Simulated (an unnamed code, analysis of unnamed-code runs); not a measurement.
**Reproducing a measured hyperfine coupling: H centre (neutral interstitial F) in BaF2**

Subject: H centre (neutral interstitial F) in BaF2. Wanted: its hyperfine coupling, in one set-up (PBE0, 24-site cell, PBE lattice, 420 eV, k: the zone centre alone, relaxed with the hybrid). The model is a cell of 24 host atoms with 1 F put in. The isotropic coupling follows from the spin density at the nucleus, the nuclear g-factor and the total spin. Exact exchange opens the gap, stiffens bonds and lessens the self-interaction error, at many times the cost.

**The experiment.** 19F on the interstitial side, contact part, printed as 265 G: 742.7 MHz, by EPR (spin resonance) (quoted in “Geometry and charge distribution of H centres in the fluorite structure”, 1981, S Parker, K S Song, C R A Catlow and A M Stoneham, quoting earlier work (1974)). 19F on the lattice side, contact part, printed as 246 G: 689.4 MHz, by EPR (spin resonance) (quoted in “Geometry and charge distribution of H centres in the fluorite structure”, 1981, S Parker, K S Song, C R A Catlow and A M Stoneham, quoting earlier work (1974)).

Method: plane-wave PAW DFT, PBE0; relaxation of all atoms of a defect supercell, in the unnamed code.

## (1) The structure

The cell holds 25 atoms: 8 Ba and 17 F. Cell: a = 8.833 Å, b = 8.833 Å, c = 8.833 Å, α = 60.0°, β = 60.0°, γ = 60.0°. It derives from BaF2 (space group Fm-3m). Nearest the centre at fractional (0.338, 0.338, 0.338): F25 at 0.81 Å, F3 at 1.16 Å, Ba10 at 2.55 Å, Ba16 at 2.55 Å, Ba19 at 2.55 Å, F5 at 2.74 Å, F8 at 2.74 Å, F14 at 2.74 Å.

The host's primitive cell comes from a first run (plane-wave PAW DFT, PBE; relaxation of the host's cell and atoms): vectors of 4.417, 4.417 and 4.417 Å. That is 20.31 Å³ an atom, 2.2 % over the diffraction cell's volume. The supercell is built on it.

## (2) Relaxation, charge 0

Every later number rests on the structure around the defect, so the atoms are relaxed at the host's lattice first.

File relax/input.yaml:

```yaml
relax:
  f_tol: 0.02
  max_steps: 80
  escape_saddle: false
crystal:
  lattice:
    - [0.0, 6.24599127, 6.24599127]
    - [6.24599127, 0.0, 6.24599127]
    - [6.24599127, 6.24599127, 0.0]
  atoms:
    - { symbol: Ba, position: [0.0, 0.0, 0.0] }
    - { symbol: F, position: [0.125, 0.125, 0.125] }
    - { symbol: F, position: [0.391178377, 0.391178377, 0.391178377] }
    - { symbol: Ba, position: [0.0, 0.0, 0.5] }
    - { symbol: F, position: [0.125, 0.125, 0.625] }
    - { symbol: F, position: [0.375, 0.375, 0.875] }
    - { symbol: Ba, position: [0.0, 0.5, 0.0] }
    - { symbol: F, position: [0.125, 0.625, 0.125] }
    - { symbol: F, position: [0.375, 0.875, 0.375] }
    - { symbol: Ba, position: [0.0, 0.5, 0.5] }
    - { symbol: F, position: [0.125, 0.625, 0.625] }
    - { symbol: F, position: [0.375, 0.875, 0.875] }
    - { symbol: Ba, position: [0.5, 0.0, 0.0] }
    - { symbol: F, position: [0.625, 0.125, 0.125] }
    - { symbol: F, position: [0.875, 0.375, 0.375] }
    - { symbol: Ba, position: [0.5, 0.0, 0.5] }
    - { symbol: F, position: [0.625, 0.125, 0.625] }
    - { symbol: F, position: [0.875, 0.375, 0.875] }
    - { symbol: Ba, position: [0.5, 0.5, 0.0] }
    - { symbol: F, position: [0.625, 0.625, 0.125] }
    - { symbol: F, position: [0.875, 0.875, 0.375] }
    - { symbol: Ba, position: [0.5, 0.5, 0.5] }
    - { symbol: F, position: [0.625, 0.625, 0.625] }
    - { symbol: F, position: [0.875, 0.875, 0.875] }
    - { symbol: F, position: [0.300504, 0.300504, 0.300504] }
basis:
  ecutwfc: 420
  xc_grid: 2
hamiltonian:
  xc: pbe0
kpoints:
  mp_grid: { grid: [1, 1, 1] }
magnetization:
  spin_polarized: true
  initial_magnetization: 1
  spin_locking: { lock_magnetization: hard }
scf:
  occupations: { method: fermi_dirac, width: 0.01 }
  max_iter: 120
output:
  forces: true
checkpoint:
  write: "../relax.run"
  compress: false
  write_wavefunctions: true
  write_every: 100000
```

Command:

```bash
$ dft run input.yaml --threads 2 --pin off --max-ram 3768MiB --backend cpu --events-out ev --progress --plain --runs-dir out
```

Numbers of over 12 decimals in the logs are rounded to 6 here.

Log:

```text
[... repeated set-up lines and file paths are left out, and long positions are rounded to six places ...]
Engine: dft, aarch64-unknown-linux-gnu
Pseudopotentials: kind: paw
Pseudopotential: Ba, paw, valence charge 10, recommended cutoff 420 eV (normal), Ba.paw
Pseudopotential: F, paw, valence charge 7, recommended cutoff 420 eV (normal), F.paw
Functional definition: PBE0
  parameter a = 0.25
  parameter kappa = 0.804
  parameter beta = 0.066725
  exchange = (1 - a)*pbe_x(kappa = kappa, mu = beta*pi^2/3) + a*exact_x
  correlation = pbe_c(beta = beta)
Crystal: 25 atoms, lattice volume = 487.342 Å³
Basis set: ecut = 420 eV, 9505 PW (Γ), exchange–correlation on 120×120×120 points (8 copies of the dense FFT grid, shifted against one another)
Bands: 125, of which v1, the nominal top of the filled ones, is band 100 counted from 1 (99 counted from 0)
Symmetry: 6 space group operations
Space group: R3m (ITA 160), of the structure as read, at distance tolerance 7.9e-5 Å
Magnetic group: BNS 160.65 (UNI 1295), of the structure as read, at distance tolerance 7.9e-5 Å
k-points: 1
Non-local potential: Ba, projectors of the file, l = 0: 3, l = 1: 2, l = 2: 2, l = 3: 2
Non-local potential: F, projectors of the file, l = 0: 2, l = 1: 2, l = 2: 1
PAW form: soft (Blöchl's): semilocal exchange-correlation on the pseudo side does not see the compensation charge
PAW frozen core: Ba, regenerated for the run's functional, and the local potential with it (the file was generated under x = pbe(κ = 0.804, μ = 0.219515), c = pbe(β = 0.066725))
PAW frozen core: F, regenerated for the run's functional, and the local potential with it (the file was generated under x = pbe(κ = 0.804, μ = 0.219515), c = pbe(β = 0.066725))
PAW one-centre angular grid: Ba, 194 points (default); XC on 64 Gauss nodes
PAW one-centre angular grid: F, 110 points (default); XC on 64 Gauss nodes
Initial density: superposition of atomic densities (chi_scale 0.1, normalization cell, long waves kept (reshape's long-wave potential 0.13 eV rms))
Starting moments: Σ|m| = 1 μB on 25 of 25 sites
Initial wavefunctions: pseudopotential atomic-orbital guess
Functional: x = pbe(κ = 0.804, μ = 0.219515), c = pbe(β = 0.066725), warm-up for x = 0.75 pbe(κ = 0.804, μ = 0.219515) + 0.25 exact, c = pbe(β = 0.066725)
iter 1 solved again at ethr=4.43e-2 eV; its pass at ethr=1.00e-1 eV (dr2=8.82e1 eV) is discarded
SCF iter   1: F=—  HF=-61407.958755 eV  |F-HF|=—  |Δ(HF+E_count)|=         —  Δρ=7.48e-2 (↑6.67e-2 ↓7.48e-2)  dr2=8.97e1  dr2_m=8.51e-1  M=1.000 μB ∫|m|=1.084 μB  β_m=0.30  ethr=4.43e-2  ⟨swp⟩=5.5  Hψ=1484  notcnv=0
preconditioner: auto → none  [insulator: Δε(μ)=1.019 eV  Ē_g=10.693 eV  σ=0.010 eV  W_gap=1.00  n_scr=112 (ndim 8)  ℏωp=20.7 eV  f_vac=0.000  D(μ)=0.00/eV (n_scr^D=0)]
iter 2 solved again at ethr=4.43e-3 eV; its pass at ethr=4.43e-2 eV (dr2=8.81e0 eV) is discarded
SCF iter   2: F=—  HF=-61384.799304 eV  |F-HF|=—  |Δ(HF+E_count)|=    2.32e1  Δρ=2.20e-2 (↑1.94e-2 ↓2.20e-2)  dr2=8.54e0  dr2_m=2.82e-1  M=1.000 μB ∫|m|=1.053 μB  β_m=0.30  ethr=4.43e-3  ⟨swp⟩=8.5  Hψ=1282  notcnv=0  defer=2
SCF iter   3: F=—  HF=-61383.971655 eV  |F-HF|=—  |Δ(HF+E_count)|=   8.28e-1  Δρ=2.31e-2 (↑9.82e-3 ↓2.31e-2)  dr2=3.93e0  dr2_m=6.24e-1  M=1.000 μB ∫|m|=1.089 μB  β_m=0.33  ethr=4.29e-3  ⟨swp⟩=4.5  Hψ=594  notcnv=0  defer=2
SCF iter   4: F=—  HF=-61383.480289 eV  |F-HF|=—  |Δ(HF+E_count)|=   4.91e-1  Δρ=1.07e-2 (↑7.69e-3 ↓1.07e-2)  dr2=9.05e-1  dr2_m=1.85e-1  M=1.000 μB ∫|m|=1.074 μB  β_m=0.38  ethr=1.97e-3  ⟨swp⟩=6.5  Hψ=600  notcnv=0
SCF iter   5: F=—  HF=-61383.766562 eV  |F-HF|=—  |Δ(HF+E_count)|=   2.86e-1  Δρ=8.59e-3 (↑5.64e-3 ↓8.59e-3)  dr2=7.96e-1  dr2_m=3.36e-2  M=1.000 μB ∫|m|=1.072 μB  β_m=0.32  ethr=4.55e-4  ⟨swp⟩=7.0  Hψ=768  notcnv=0  defer=2
SCF iter   6: F=—  HF=-61383.685631 eV  |F-HF|=—  |Δ(HF+E_count)|=   8.09e-2  Δρ=2.73e-3 (↑2.56e-3 ↓2.73e-3)  dr2=4.11e-2  dr2_m=1.67e-2  M=1.000 μB ∫|m|=1.077 μB  β_m=0.48  ethr=4.00e-4  ⟨swp⟩=3.0  Hψ=547  notcnv=0
SCF iter   7: F=—  HF=-61383.721760 eV  |F-HF|=—  |Δ(HF+E_count)|=   3.61e-2  Δρ=2.09e-3 (↑1.21e-3 ↓2.09e-3)  dr2=3.65e-2  dr2_m=4.21e-3  M=1.000 μB ∫|m|=1.083 μB  β_m=0.41  ethr=2.07e-5  ⟨swp⟩=8.0  Hψ=892  notcnv=0  defer=2
SCF iter   8: F=—  HF=-61383.716401 eV  |F-HF|=—  |Δ(HF+E_count)|=   5.36e-3  Δρ=1.37e-3 (↑3.85e-4 ↓1.37e-3)  dr2=1.10e-2  dr2_m=2.29e-3  M=1.000 μB ∫|m|=1.084 μB  β_m=0.44  ethr=1.83e-5  ⟨swp⟩=5.0  Hψ=562  notcnv=0  defer=2
SCF iter   9: F=—  HF=-61383.714887 eV  |F-HF|=—  |Δ(HF+E_count)|=   1.51e-3  Δρ=5.11e-4 (↑1.64e-4 ↓5.11e-4)  dr2=8.60e-4  dr2_m=4.49e-4  M=1.000 μB ∫|m|=1.084 μB  β_m=0.69  ethr=5.51e-6  ⟨swp⟩=6.0  Hψ=653  notcnv=0  defer=2
SCF iter  10: F=—  HF=-61383.714473 eV  |F-HF|=—  |Δ(HF+E_count)|=   4.13e-4  Δρ=1.87e-4 (↑1.08e-4 ↓1.87e-4)  dr2=2.39e-4  dr2_m=4.23e-5  M=1.000 μB ∫|m|=1.085 μB  β_m=0.66  ethr=4.32e-7  ⟨swp⟩=5.5  Hψ=654  notcnv=0  defer=2
SCF iter  11: F=—  HF=-61383.714472 eV  |F-HF|=—  |Δ(HF+E_count)|=   1.61e-6  Δρ=1.19e-4 (↑1.03e-4 ↓1.19e-4)  dr2=1.55e-4  dr2_m=3.29e-6  M=1.000 μB ∫|m|=1.085 μB  β_m=0.51  ethr=1.20e-7  ⟨swp⟩=5.0  Hψ=660  notcnv=0  defer=2
SCF iter  12: F=—  HF=-61383.714437 eV  |F-HF|=—  |Δ(HF+E_count)|=   3.52e-5  Δρ=7.31e-5 (↑1.59e-5 ↓7.31e-5)  dr2=2.22e-5  dr2_m=6.57e-6  M=1.000 μB ∫|m|=1.085 μB  β_m=0.44  ethr=7.80e-8  ⟨swp⟩=4.5  Hψ=563  notcnv=0  defer=2
SCF iter  13: F=—  HF=-61383.714435 eV  |F-HF|=—  |Δ(HF+E_count)|=   1.65e-6  Δρ=9.84e-6 (↑7.41e-6 ↓9.84e-6)  dr2=5.08e-7  dr2_m=1.49e-7  M=1.000 μB ∫|m|=1.085 μB  β_m=0.57  ethr=1.12e-8  ⟨swp⟩=4.5  Hψ=502  notcnv=0  defer=2
SCF iter  14: F=—  HF=-61383.714436 eV  |F-HF|=—  |Δ(HF+E_count)|=   6.40e-7  Δρ=6.97e-6 (↑5.72e-6 ↓6.97e-6)  dr2=5.13e-7  dr2_m=3.42e-8  M=1.000 μB ∫|m|=1.085 μB  β_m=0.50  ethr=2.55e-10  ⟨swp⟩=6.0  Hψ=920  notcnv=0  defer=2
SCF iter  15: F=-61383.714435 eV  HF=-61383.714435 eV  |F-HF|=2.13e-8  |Δ(HF+E_count)|=   1.12e-7  Δρ=3.04e-6 (↑1.92e-6 ↓3.04e-6)  dr2=3.69e-8  dr2_m=1.61e-8  M=1.000 μB ∫|m|=1.085 μB  ethr=2.55e-10  ⟨swp⟩=5.0  Hψ=560  notcnv=0  defer=2
SCF 1 converged in 15 iterations: F = -61383.714435 eV  dr2 = 3.69e-8
  greatest PAW one-centre occupation: 0.955 electrons in one spin orbital (limit 2), on the Ba atom at site 21 (counted from 0), in its partial waves of l = 0
Initial density: handed on by an earlier stage of this run
Starting moments: Σ|m| = 1 μB on 25 of 25 sites; this step starts from the density that it was given
Initial wavefunctions: those handed on with the density
Functional: x = 0.75 pbe(κ = 0.804, μ = 0.219515) + 0.25 exact, c = pbe(β = 0.066725)
[...]
SCF iter   5: F=—  HF=-61413.685051 eV  |F-HF|=—  |Δ(HF+E_count)|=   3.08e-7  Δρ=5.17e-6 (↑5.17e-6 ↓3.32e-6)  dr2=1.84e-7  dr2_m=1.96e-8  M=1.000 μB ∫|m|=1.122 μB  β_m=0.61  ethr=1.16e-9  ⟨swp⟩=4.5  Hψ=493  notcnv=0  defer=1
SCF iter   6: F=—  HF=-61413.685051 eV  |F-HF|=—  |Δ(HF+E_count)|=   4.58e-8  Δρ=4.54e-6 (↑1.86e-6 ↓4.54e-6)  dr2=9.85e-8  dr2_m=2.30e-8  M=1.000 μB ∫|m|=1.122 μB  β_m=0.80  ethr=8.80e-11  ⟨swp⟩=4.5  Hψ=676  notcnv=0
SCF iter   7: F=—  HF=-61413.685051 eV  |F-HF|=—  |Δ(HF+E_count)|=   2.95e-9  Δρ=1.56e-6 (↑1.29e-6 ↓1.56e-6)  dr2=1.93e-8  dr2_m=2.34e-9  M=1.000 μB ∫|m|=1.122 μB  β_m=0.68  ethr=4.05e-11  ⟨swp⟩=4.0  Hψ=520  notcnv=0
SCF iter   8: F=-61413.685051 eV  HF=-61413.685051 eV  |F-HF|=1.24e-9  |Δ(HF+E_count)|=   2.15e-9  Δρ=3.89e-7 (↑3.79e-7 ↓3.89e-7)  dr2=1.94e-9  dr2_m=2.41e-10  M=1.000 μB ∫|m|=1.122 μB  ethr=8.16e-12  ⟨swp⟩=4.0  Hψ=564  notcnv=0
SCF 20 converged in 8 iterations: F = -61413.685051 eV  dr2 = 1.94e-9
  Residual-converged pass: ⟨swp⟩=3.0  Hψ=648  notcnv=0  max |occ|·‖R‖ = 7.4e-7 eV (tolerance 8.7e-7 eV)  dr2=1.99e-9  dr2_m=2.41e-10  dr2_onsite=8.20e-11  max |Δocc| = 0.0e0
hybrid outer 2: dexx = +2.643e-5 eV, tail = 2.49e-7 eV, Δε = 5.29e-3 eV (about 1.01e-4 eV left of the loop's levels), ΔF = 2.05e-1 eV/Å (tail 1.97e-2)
SCF iter   1: F=—  HF=-61413.685053 eV  |F-HF|=—  |Δ(HF+E_count)|=         —  Δρ=1.99e-6 (↑1.86e-6 ↓1.99e-6)  dr2=2.86e-8  dr2_m=1.90e-9  M=1.000 μB ∫|m|=1.122 μB  β_m=0.30  ethr=6.26e-10  ⟨swp⟩=12.0  Hψ=799  notcnv=0
SCF iter   2: F=—  HF=-61413.685053 eV  |F-HF|=—  |Δ(HF+E_count)|=   3.43e-9  Δρ=1.40e-6 (↑1.32e-6 ↓1.40e-6)  dr2=1.19e-8  dr2_m=1.17e-9  M=1.000 μB ∫|m|=1.122 μB  β_m=0.51  ethr=1.37e-11  ⟨swp⟩=3.0  Hψ=455  notcnv=0
SCF iter   3: F=-61413.685053 eV  HF=-61413.685053 eV  |F-HF|=1.09e-9  |Δ(HF+E_count)|=   4.22e-9  Δρ=3.22e-7 (↑1.87e-7 ↓3.22e-7)  dr2=1.48e-9  dr2_m=4.46e-11  M=1.000 μB ∫|m|=1.122 μB  ethr=5.98e-12  ⟨swp⟩=4.0  Hψ=505  notcnv=0
SCF 21 converged in 3 iterations: F = -61413.685053 eV  dr2 = 1.48e-9
  Residual-converged pass: ⟨swp⟩=3.0  Hψ=641  notcnv=0  max |occ|·‖R‖ = 5.2e-7 eV (tolerance 8.7e-7 eV)  dr2=1.56e-9  dr2_m=4.42e-11  dr2_onsite=3.45e-11  max |Δocc| = 0.0e0
hybrid outer 3: dexx = +5.590e-9 eV, tail = 3.17e-9 eV, Δε = 6.78e-5 eV (about 1.00e-5 eV left of the loop's levels), ΔF = 5.70e-3 eV/Å (tail 2.25e-3)
this state was not tested for a lower state beside it, because the functional holds exact exchange (a hybrid, or Hartree-Fock), whose exchange loop this test does not read (fock_operator); [...]
relax step   7: F+E_penalty+E_count = -61413.68505315 eV  Δ(F+E_penalty+E_count) = -9.802e-3 eV  max|allowed force component| = 1.740e-2 eV/Å  Δτ_max = 0.0546 Å  (18 SCF iters, accepted)
hybrid SCF converged: 3 outer / 18 inner (+0 warm-up), last move |dexx| = 5.59e-9 eV, tail = 3.17e-9 eV
Magnetization: 1.0000 μB (100.0000 up, 99.0000 down)
Absolute magnetization: 1.1248 μB (∫|ρ↑−ρ↓|, with the PAW one-centre terms)
Spin contamination: 0.0061 ħ² per cell (⟨S²⟩ above its minimum at these occupations)
Per-site moments (μB) at R_I (Å): [(-1.718470847416196e-5, 1.066302), (0.0016135, 1.104356), (0.370764, 0.801514), [... 22 left out ...]
Free energy (F): -61413.685053 eV
Harris-Foulkes:  -61413.685053 eV  (|F-HF|=1.09e-9)
Internal energy: -61413.685053 eV  (E = F + TS)
E sigma→0 (E₀):  -61413.685053 eV
Fermi energy:    3.194371 (↑ 5.923029, ↓ 3.193848) eV
--- Per-component energies (eV) ---
  E_band       = -1316.948571
  E_kinetic    = 4901.726489
  E_local      = -13097.467309  (includes V_loc(G=0)·N_el)
  E_nonlocal   = 1677.500831
  E_hartree    = 4974.293993
  E_xc         = -2098.668505
  E_vxc        = -2199.230299  (∫ρ·V_xc dr)
  E_exx        = -688.680977  (= α·E_x^exact, valence–valence)
  E_paw        = -45178.482483  (= ΣΔE_a)
  E_vpaw       = -1170.739713  (= ΣTr[D̂ρ^β])
  E_aug_tail   = 0.034892  (compensation charges beyond the density's cutoff)
  E_ewald      = -11902.234460
  E_core_change = -1.707524  (= ΣΔE_core)
  E_smearing   = -0.000000  (= −TS)
  E_closure    = -0.000001  (closes the sum)
  Σ components = -61413.685053   (vs F -61413.685053, Δ=0.00e0)
--- Forces (eV/Å), atoms counted from 1 ---
  atom   1  Ba    -0.00009109    -0.00009109    -0.00009109
  atom   2  F      0.00320707     0.00320707     0.00320707
  atom   3  F     -0.01740620    -0.01740620    -0.01740620
  atom   4  Ba     0.00055037     0.00055037    -0.00392679
  atom   5  F      0.00064975     0.00064975     0.00469543
  atom   6  F     -0.00117196    -0.00117196     0.00120293
  atom   7  Ba     0.00055037    -0.00392679     0.00055037
  atom   8  F      0.00064975     0.00469543     0.00064975
  atom   9  F     -0.00117196     0.00120293    -0.00117196
  atom  10  Ba    -0.00168897    -0.00270396    -0.00270396
  atom  11  F      0.00069459     0.00032507     0.00032507
  atom  12  F      0.00333767    -0.00417097    -0.00417097
  atom  13  Ba    -0.00392679     0.00055037     0.00055037
  atom  14  F      0.00469543     0.00064975     0.00064975
  atom  15  F      0.00120293    -0.00117196    -0.00117196
  atom  16  Ba    -0.00270396    -0.00168897    -0.00270396
  atom  17  F      0.00032507     0.00069459     0.00032507
  atom  18  F     -0.00417097     0.00333767    -0.00417097
  atom  19  Ba    -0.00270396    -0.00270396    -0.00168897
  atom  20  F      0.00032507     0.00032507     0.00069459
  atom  21  F     -0.00417097    -0.00417097     0.00333767
  atom  22  Ba     0.01225466     0.01225466     0.01225466
  atom  23  F      0.00676657     0.00676657     0.00676657
  atom  24  F      0.00330559     0.00330559     0.00330559
  atom  25  F      0.00056170     0.00056170     0.00056170
  max |Σ_I F_I| component: 1.30e-4 eV/Å
--- Band table (eV) ---
  k-point 0 ↑: bands = ["-23.1471", "-22.7298", "-22.6342", "-22.6342", [... 105 left out ...] "13.0857", "13.1222", "13.1298", "13.1298"]
  k-point 0 ↓: bands = ["-22.9352", "-22.6608", "-22.6355", "-22.6355", [... 105 left out ...] "13.0897", "13.1234", "13.1302", "13.1302"]
  guard bands above this table: 12 of the run's 125 bands. The solve was not asked for them (output.publish_guard_bands: true or output.eigenvalues: true publishes all)
--- Relaxed structure (7 steps of the walk, 5 accepted, 0 SCFs on fresh bases) ---
  F+E_penalty+E_count = -61413.68505315 eV   max|allowed force component| = 1.740e-2 eV/Å
  atoms:
    - { symbol: Ba, position: [0.003464, 0.003464, 0.003464] }
    - { symbol: F, position: [0.127199, 0.127199, 0.127199] }
    - { symbol: F, position: [0.374930, 0.374930, 0.374930] }
    - { symbol: Ba, position: [0.002206, 0.002206, 0.503093] }
    - { symbol: F, position: [0.118942, 0.118942, 0.645148] }
    - { symbol: F, position: [0.378229, 0.378229, 0.871449] }
    - { symbol: Ba, position: [0.002206, 0.503093, 0.002206] }
    - { symbol: F, position: [0.118942, 0.645148, 0.118942] }
    - { symbol: F, position: [0.378229, 0.871449, 0.378229] }
    - { symbol: Ba, position: [-0.006568, 0.502894, 0.502894] }
    - { symbol: F, position: [0.131739, 0.621808, 0.621808] }
    - { symbol: F, position: [0.386563, 0.873202, 0.873202] }
    - { symbol: Ba, position: [0.503093, 0.002206, 0.002206] }
    - { symbol: F, position: [0.645148, 0.118942, 0.118942] }
    - { symbol: F, position: [0.871449, 0.378229, 0.378229] }
    - { symbol: Ba, position: [0.502894, -0.006568, 0.502894] }
    - { symbol: F, position: [0.621808, 0.131739, 0.621808] }
    - { symbol: F, position: [0.873202, 0.386563, 0.873202] }
    - { symbol: Ba, position: [0.502894, 0.502894, -0.006568] }
    - { symbol: F, position: [0.621808, 0.621808, 0.131739] }
    - { symbol: F, position: [0.873202, 0.873202, 0.386563] }
    - { symbol: Ba, position: [0.502521, 0.502521, 0.502521] }
    - { symbol: F, position: [0.624224, 0.624224, 0.624224] }
    - { symbol: F, position: [0.873234, 0.873234, 0.873234] }
    - { symbol: F, position: [0.285126, 0.285126, 0.285126] }
```

Elapsed: 16 min, on 2 threads of Arm Neoverse N1, shared host; peak memory 1.1 GiB.

(Part 1 of 2 ends here.)

[Logs are printed without paths, hosts, clocks, repeated set-up lines and the standing remarks that a program may print on its own settings, such as how far it seeks lower states.]

[Hosts, paths, dates, database ids (printed as entryN), source tags and the programs' standing remarks are cut or masked in the printed files.]

[For some hosts the program warned that the k-mesh of the response run may be too coarse for force constants and the static dielectric constant; such warnings are not shown here.]
